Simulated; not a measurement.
# ReS2 (layers cut from the bulk crystal): G0W0 under other settings, part 2 of 2

A base run on ReS2 (layers cut from the bulk crystal), then changed inputs.

G0W0 on PBE, plane waves, PAW; PAW set soft_1. Known limits of the many-body steps: not at the basis limit; coarse mesh for a sheet; no spin polarisation; d states lean on the start; no spin-orbit coupling.

So far. Step 2 (The base run: 3×3×1 mesh, 744 empty bands, screening to …): The gap on the mesh goes from 1.47 eV to 2.24 eV, a correction of +0.77 eV. Between the two edge states, bare exchange in place of the xc potential would open the gap by 5.06 eV, and correlation takes back 4.30 eV. Step 3 (Variant: frequency model): The G0W0 gap on the mesh is 2.329 eV.

In doubt: GW ran without a cut-off Coulomb interaction for the vacuum (step 5), so the values of those runs are not to be relied on.

## 4. Variant: taller cell

The cell differs from the one that the last finished run ended in (c 30.200 → 42.200 Å).

The input, input.yaml:

```yaml
crystal:
  lattice:
    - [6.357665358, -0.0033767566, 0.0]
    - [3.1190911668, 5.6574047747, 0.0]
    - [0.0, 0.0, 42.2]
  atoms:
    - { symbol: S, position: [0.3582683423, 0.7692635597, 0.4584702447] }
    - { symbol: S, position: [0.8957908131, 0.7245980455, 0.4626748719] }
    - { symbol: S, position: [0.8586218764, 0.263152861, 0.4677805438] }
    - { symbol: S, position: [0.395811389, 0.2329638561, 0.4717307439] }
    - { symbol: Re, position: [0.6518401096, 0.6405335474, 0.4987331589] }
    - { symbol: Re, position: [0.2240202838, 0.6145324422, 0.4996822737] }
    - { symbol: Re, position: [0.2011098174, 0.042763961, 0.5003176888] }
    - { symbol: Re, position: [0.7732895946, 0.0167629048, 0.5012670087] }
    - { symbol: S, position: [0.0293191229, 0.4243345861, 0.5282692654] }
    - { symbol: S, position: [0.5665070909, 0.3941453228, 0.5322197256] }
    - { symbol: S, position: [0.5293389274, 0.9327025765, 0.5373251189] }
    - { symbol: S, position: [0.0668624227, 0.8880363369, 0.5415297553] }
  periodic: [true, true, false]
kpoints:
  mp_grid: { grid: [3, 3, 1] }
hamiltonian:
  xc: pbe
  pseudopotentials: { kind: paw, paw: { folder: soft_1 } }
scf:
  occupations: { method: fixed }
gw:
  n_empty_bands: 1040
  ecut_chi: 45.0
  qp_bands: [v4, c4]
  qp_kpoints: band_edges
  screening: { model: contour_deformation }
```

On the command line:

```sh
$ dft run input.yaml --threads 3 --pin off --max-ram 92160MiB --backend cuda --events-out ev --progress --plain --runs-dir out --devices 1 --max-vram 13GiB
```

Numbers of over 12 decimals in the logs are rounded to 6 here.

What it wrote:

```text
[...]
GPUs: using 1 of 1 available (devices: 1).
[...]
GPU FFT provider: cuFFT
GPU libraries: cuBLAS 13.8.2, cuFFT 12.4.0, cuSOLVER 12.3.4
Crystal: 12 atoms, lattice volume = 1518.289 Å³
Basis set: ecut = 420 eV, 29665 PW (Γ)
Bands: 66, of which v1, the nominal top of the filled ones, is band 54 counted from 1 (53 counted from 0)
Symmetry: 2 space group operations
[...]
k-points: 5 of 9
[...]
GPU buffer pool allocated for 583200 grid points (all kernels)
[...]
SCF iter   1: F=—  HF=-50701.984265 eV  |F-HF|=—  |Δ(HF+E_count)|=         —  Δρ=1.78e-2  dr2=4.72e0  ethr=3.10e-3  ⟨swp⟩=8.0  Hψ=1973  notcnv=0  defer=44
[...]
SCF iter  11: F=-50700.627800 eV  HF=-50700.627800 eV  |F-HF|=5.07e-8  |Δ(HF+E_count)|=   1.44e-7  Δρ=1.63e-6  dr2=7.57e-8  ethr=9.26e-11  ⟨swp⟩=25.0  Hψ=2080  notcnv=0
SCF 1 converged in 11 iterations: F = -50700.627800 eV  dr2 = 7.57e-8
[...]
0    51     -6.2316   -19.2269     2.2220   -16.9395  0.7313    -6.2970    -6.2968  root
     0    52     -6.2063   -21.7095     1.7103   -20.0960  0.7325    -6.1097    -6.1095  root
     0    53     -6.0564   -20.3728     2.0991   -18.3210  0.7362    -6.0091    -6.0091  root
     0    54     -5.7952   -21.3328     1.5581   -19.8685  0.7360    -5.7016    -5.7013  root
     0    55     -4.3255   -15.7578    -2.7366   -19.3560  0.7382    -3.4413    -3.4639  root
     0    56     -3.7287   -16.0984    -3.0980   -20.1320  0.7338    -2.7622    -2.7931  root
     0    57     -3.6281   -17.1891    -3.2355   -21.3810  0.7278    -2.6349    -2.6717  root
     0    58     -3.4995   -18.4965    -3.3535   -22.8379  0.7260    -2.4703    -2.5116  root
[...]
4    55     -4.0627   -16.7301    -3.0293   -20.6727  0.7350    -3.1213    -3.1493  root
     4    56     -3.9643   -15.4390    -3.1989   -19.5269  0.7362    -3.0486    -3.0753  root
     4    57     -3.6945   -15.2959    -3.1545   -19.3280  0.7344    -2.7894    -2.8169  root
     4    58     -3.4951   -15.6440    -3.3830   -19.9337  0.7330    -2.5560    -2.5883  root
[key lines of the parts left out:]
SCF converged after 11 iterations
Free energy (F): -50700.627800 eV
Fermi energy:    -5.795232 eV
```

It took 59 s on 1 × NVIDIA H100 80GB HBM3 (shared by 6 runs) with 3 threads of AMD EPYC 7R13 (Zen 3), shared host; peak memory 5.4 GiB.

The G0W0 gap on the mesh is 2.237 eV.

Against the base:

| setting | base | variant |
| --- | --- | --- |
| empty bands | 744 | 1040 |
| cell height (Å) | 30.2 | 42.2 |

| quantity | variant | base |
| --- | --- | --- |
| starting gap on the mesh | 1.470 | 1.470 |
| G0W0 gap on the mesh | 2.237 | 2.237 |
| least direct G0W0 gap on the computed points | 2.237 | 2.237 |
| Z at the valence top | 0.736 | 0.736 |
| Z at the conduction bottom | 0.738 | 0.738 |

## 5. Variant: repeated sheets, Coulomb interaction not cut

The cell differs from the one that the last finished run ended in (c 42.200 → 15.500 Å).

The input, input.yaml:

```yaml
crystal:
  lattice:
    - [6.357665358, -0.0033767566, 0.0]
    - [3.1190911668, 5.6574047747, 0.0]
    - [0.0, 0.0, 15.5]
  atoms:
    - { symbol: S, position: [0.3582683423, 0.7692635597, 0.3869318919] }
    - { symbol: S, position: [0.8957908131, 0.7245980455, 0.3983793286] }
    - { symbol: S, position: [0.8586218764, 0.263152861, 0.4122799321] }
    - { symbol: S, position: [0.395811389, 0.2329638561, 0.4230346704] }
    - { symbol: Re, position: [0.6518401096, 0.6405335474, 0.4965509228] }
    - { symbol: Re, position: [0.2240202838, 0.6145324422, 0.4991349645] }
    - { symbol: Re, position: [0.2011098174, 0.042763961, 0.5008649333] }
    - { symbol: Re, position: [0.7732895946, 0.0167629048, 0.5034495333] }
    - { symbol: S, position: [0.0293191229, 0.4243345861, 0.5769653548] }
    - { symbol: S, position: [0.5665070909, 0.3941453228, 0.5877208012] }
    - { symbol: S, position: [0.5293389274, 0.9327025765, 0.6016206463] }
    - { symbol: S, position: [0.0668624227, 0.8880363369, 0.6130681081] }
  periodic: [true, true, true]
kpoints:
  mp_grid: { grid: [3, 3, 1] }
hamiltonian:
  xc: pbe
  pseudopotentials: { kind: paw, paw: { folder: soft_1 } }
scf:
  occupations: { method: fixed }
gw:
  n_empty_bands: 382
  ecut_chi: 45.0
  qp_bands: [v4, c4]
  qp_kpoints: band_edges
  screening: { model: contour_deformation }
```

What it wrote:

```text
[...]
GPUs: using 1 of 1 available (devices: 1).
[...]
GPU FFT provider: cuFFT
GPU libraries: cuBLAS 13.8.2, cuFFT 12.4.0, cuSOLVER 12.3.4
Crystal: 12 atoms, lattice volume = 557.665 Å³
Basis set: ecut = 420 eV, 10891 PW (Γ)
Bands: 66, of which v1, the nominal top of the filled ones, is band 54 counted from 1 (53 counted from 0)
Symmetry: 2 space group operations
[...]
k-points: 5 of 9
[...]
GPU buffer pool allocated for 218700 grid points (all kernels)
[...]
SCF iter   1: F=—  HF=-50701.997634 eV  |F-HF|=—  |Δ(HF+E_count)|=         —  Δρ=2.94e-2  dr2=4.77e0  ethr=3.10e-3  ⟨swp⟩=5.4  Hψ=1499  notcnv=0  defer=32
[...]
SCF iter  10: F=-50700.627748 eV  HF=-50700.627748 eV  |F-HF|=6.91e-9  |Δ(HF+E_count)|=   3.20e-9  Δρ=3.22e-6  dr2=8.93e-8  ethr=9.26e-11  ⟨swp⟩=14.2  Hψ=1668  notcnv=0
SCF 1 converged in 10 iterations: F = -50700.627748 eV  dr2 = 8.93e-8
[...]
0    51      0.1644   -19.2572     2.3483   -16.9397  0.7339     0.1951     0.1951  root
     0    52      0.1896   -21.7212     1.8424   -20.0960  0.7353     0.4058     0.4068  root
     0    53      0.3395   -20.3983     2.2287   -18.3208  0.7390     0.4903     0.4908  root
     0    54      0.6007   -21.3453     1.6910   -19.8684  0.7388     0.8139     0.8148  root
     0    55      2.0705   -15.7423    -2.7461   -19.3563  0.7410     2.9590     2.9384  root
     0    56      2.6672   -16.0880    -3.1010   -20.1321  0.7366     3.6389     3.6104  root
     0    57      2.7678   -17.1801    -3.2339   -21.3809  0.7306     3.7696     3.7348  root
     0    58      2.8964   -18.4963    -3.3397   -22.8379  0.7289     3.9378     3.8983  root
[...]
4    55      2.3332   -16.7229    -3.0259   -20.6728  0.7379     3.2832     3.2572  root
     4    56      2.4316   -15.4228    -3.2062   -19.5268  0.7390     3.3542     3.3294  root
     4    57      2.7014   -15.2733    -3.1688   -19.3280  0.7372     3.6129     3.5873  root
     4    58      2.9009   -15.6268    -3.3903   -19.9338  0.7358     3.8481     3.8176  root
[key lines of the parts left out:]
SCF converged after 10 iterations
Free energy (F): -50700.627748 eV
Fermi energy:    0.600687 eV
```

It took 23 s on 1 × NVIDIA H100 80GB HBM3 (shared by 6 runs) with 3 threads; peak memory 1.7 GiB.

Against the base:

| setting | base | variant |
| --- | --- | --- |
| empty bands | 744 | 382 |
| cell height (Å) | 30.2 | 15.5 |
| Coulomb cut-off | across the vacuum | none |

| quantity | variant | base |
| --- | --- | --- |
| starting gap on the mesh | 1.470 | 1.470 |
| G0W0 gap on the mesh | 2.124 | 2.237 |
| least direct G0W0 gap on the computed points | 2.124 | 2.237 |
| Z at the valence top | 0.739 | 0.736 |
| Z at the conduction bottom | 0.741 | 0.738 |

## 6. What came out

```
base                                         : 2.24 eV, 38 s
frequency model                              : 2.33 eV, 46 s
taller cell                                  : 2.24 eV, 59 s
repeated sheets, Coulomb interaction not cut : 2.12 eV, 23 s
```

**Reading.** Frequency model: the gap moves by +0.09 eV. Taller cell: the gap moves by +0.001 eV. The variant differs from the base in empty bands and cell height together, so the change can't be laid to one of them. Repeated sheets, Coulomb interaction not cut: the gap moves by −0.11 eV; such settings are too crude to quote. The variant differs from the base in empty bands, cell height and Coulomb cut-off together, so the change can't be laid to one of them. All runs here use a coarse mesh and modest cutoffs; they test settings and are not final values. The mesh in the plane is coarse for a sheet; gap and any exciton binding can still move on denser ones. The runs have no spin polarisation. For a closed low-spin shell that is the natural state; where a d or f shell is open it is a constraint, and the gap is then not the crystal's own. With d states at the gap, one-shot GW leans hard on its start. The many-body steps are scalar-relativistic: spin-orbit coupling is not in them.

[Paths, hosts, dates, memory and timing lines, banners, echoed tables and standing remarks are left out of the program output.]

[Logs are printed without paths, hosts, clocks, repeated set-up lines and the standing remarks that a program may print on its own settings, such as how far it seeks lower states.]

[Runs of the session that timed out or met a known fault of the program may be left out.]

[Cells called generated may have been cut or substituted from an entry of the Crystallography Open Database or the Materials Project.]

[Hosts, paths, dates, database ids (printed as entryN), source tags and the programs' standing remarks are cut or masked in the printed files.]
